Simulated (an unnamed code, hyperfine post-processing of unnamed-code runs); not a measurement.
# LiFeSiO4: isotropic lines and sites in a paramagnetic 7Li spectrum

Calculated values: DFT, PBEsol+U, plane-wave PAW, default files (PAW set soft_2), collinear spin, scalar-relativistic (unnamed code), contact and point-dipole shifts scaled to 340 K with Θ = 0 K (a pure Curie law); spin-only moments, above the ordering temperature.

```
Fe Si O Li
1.0
     5.41316    0.00000    0.00000
    -2.70658    4.68794    0.00000
     0.00000    0.00000   12.11742
Fe Si O Li
3 3 12 3
Direct
  0.50000 0.00000 0.00000
  0.50000 0.50000 0.66667
  0.00000 0.50000 0.33333
  0.50000 0.00000 0.50000
  0.50000 0.50000 0.16667
  0.00000 0.50000 0.83333
  0.81372 0.21108 0.90716
  0.78892 0.18628 0.42617
  0.81372 0.60264 0.75950
  0.78892 0.60264 0.24050
  0.39736 0.18628 0.57383
  0.39736 0.21108 0.09284
  0.60264 0.78892 0.09284
  0.60264 0.81372 0.57383
  0.21108 0.39736 0.24050
  0.18628 0.39736 0.75950
  0.21108 0.81372 0.42617
  0.18628 0.78892 0.90716
  0.00000 0.00000 0.16667
  0.00000 0.00000 0.83333
  0.00000 0.00000 0.50000
```

7Li MAS at 9.4 T (155.6 MHz), 30 kHz, 340 K; contact and dipolar shift alone, no orbital or quadrupolar part; lines under 1.5 % of the strongest are left out. Lines of the NMR spectrum (strongest = 100):

| position (ppm) | intensity |
| --- | --- |
| -363.8 | 3.0 |
| -170.9 | 12 |
| 21.9 | 37 |
| 214.8 | 62 |
| 407.6 | 88 |
| 600.5 | 79 |
| 793.3 | 100 |
| 986.2 | 64 |
| 1179.1 | 35 |
| 1371.9 | 10 |
| 1564.8 | 2.5 |

Q: Find the isotropic shifts among the lines and assign them to the Li sites.

Sidebands are spaced by 193 ppm (the spinning rate over the resonance of 155.6 MHz). An isotropic line need not be the tallest: it is the area-weighted centre of its own family of sidebands, and the one that stays put when the rate is changed. Isotropic shifts: 600 ppm for atom 19 and the 2 atoms equivalent to it (4 Fe through links of 118° (4)), reduced anisotropy -742 ppm.

Run time: 27 s on 4 threads of Arm Neoverse V2, shared host (unnamed code, SCF and fields at the nuclei, PBEsol+U, spin-polarised, LiFeSiO4, 21 atoms, k-mesh 5×5×2, cutoff 420 eV).

[Logs are printed without paths, hosts, clocks, repeated set-up lines and the standing remarks that a program may print on its own settings, such as how far it seeks lower states.]

[Hosts, paths, dates, database ids (printed as entryN), source tags and the programs' standing remarks are cut or masked in the printed files.]
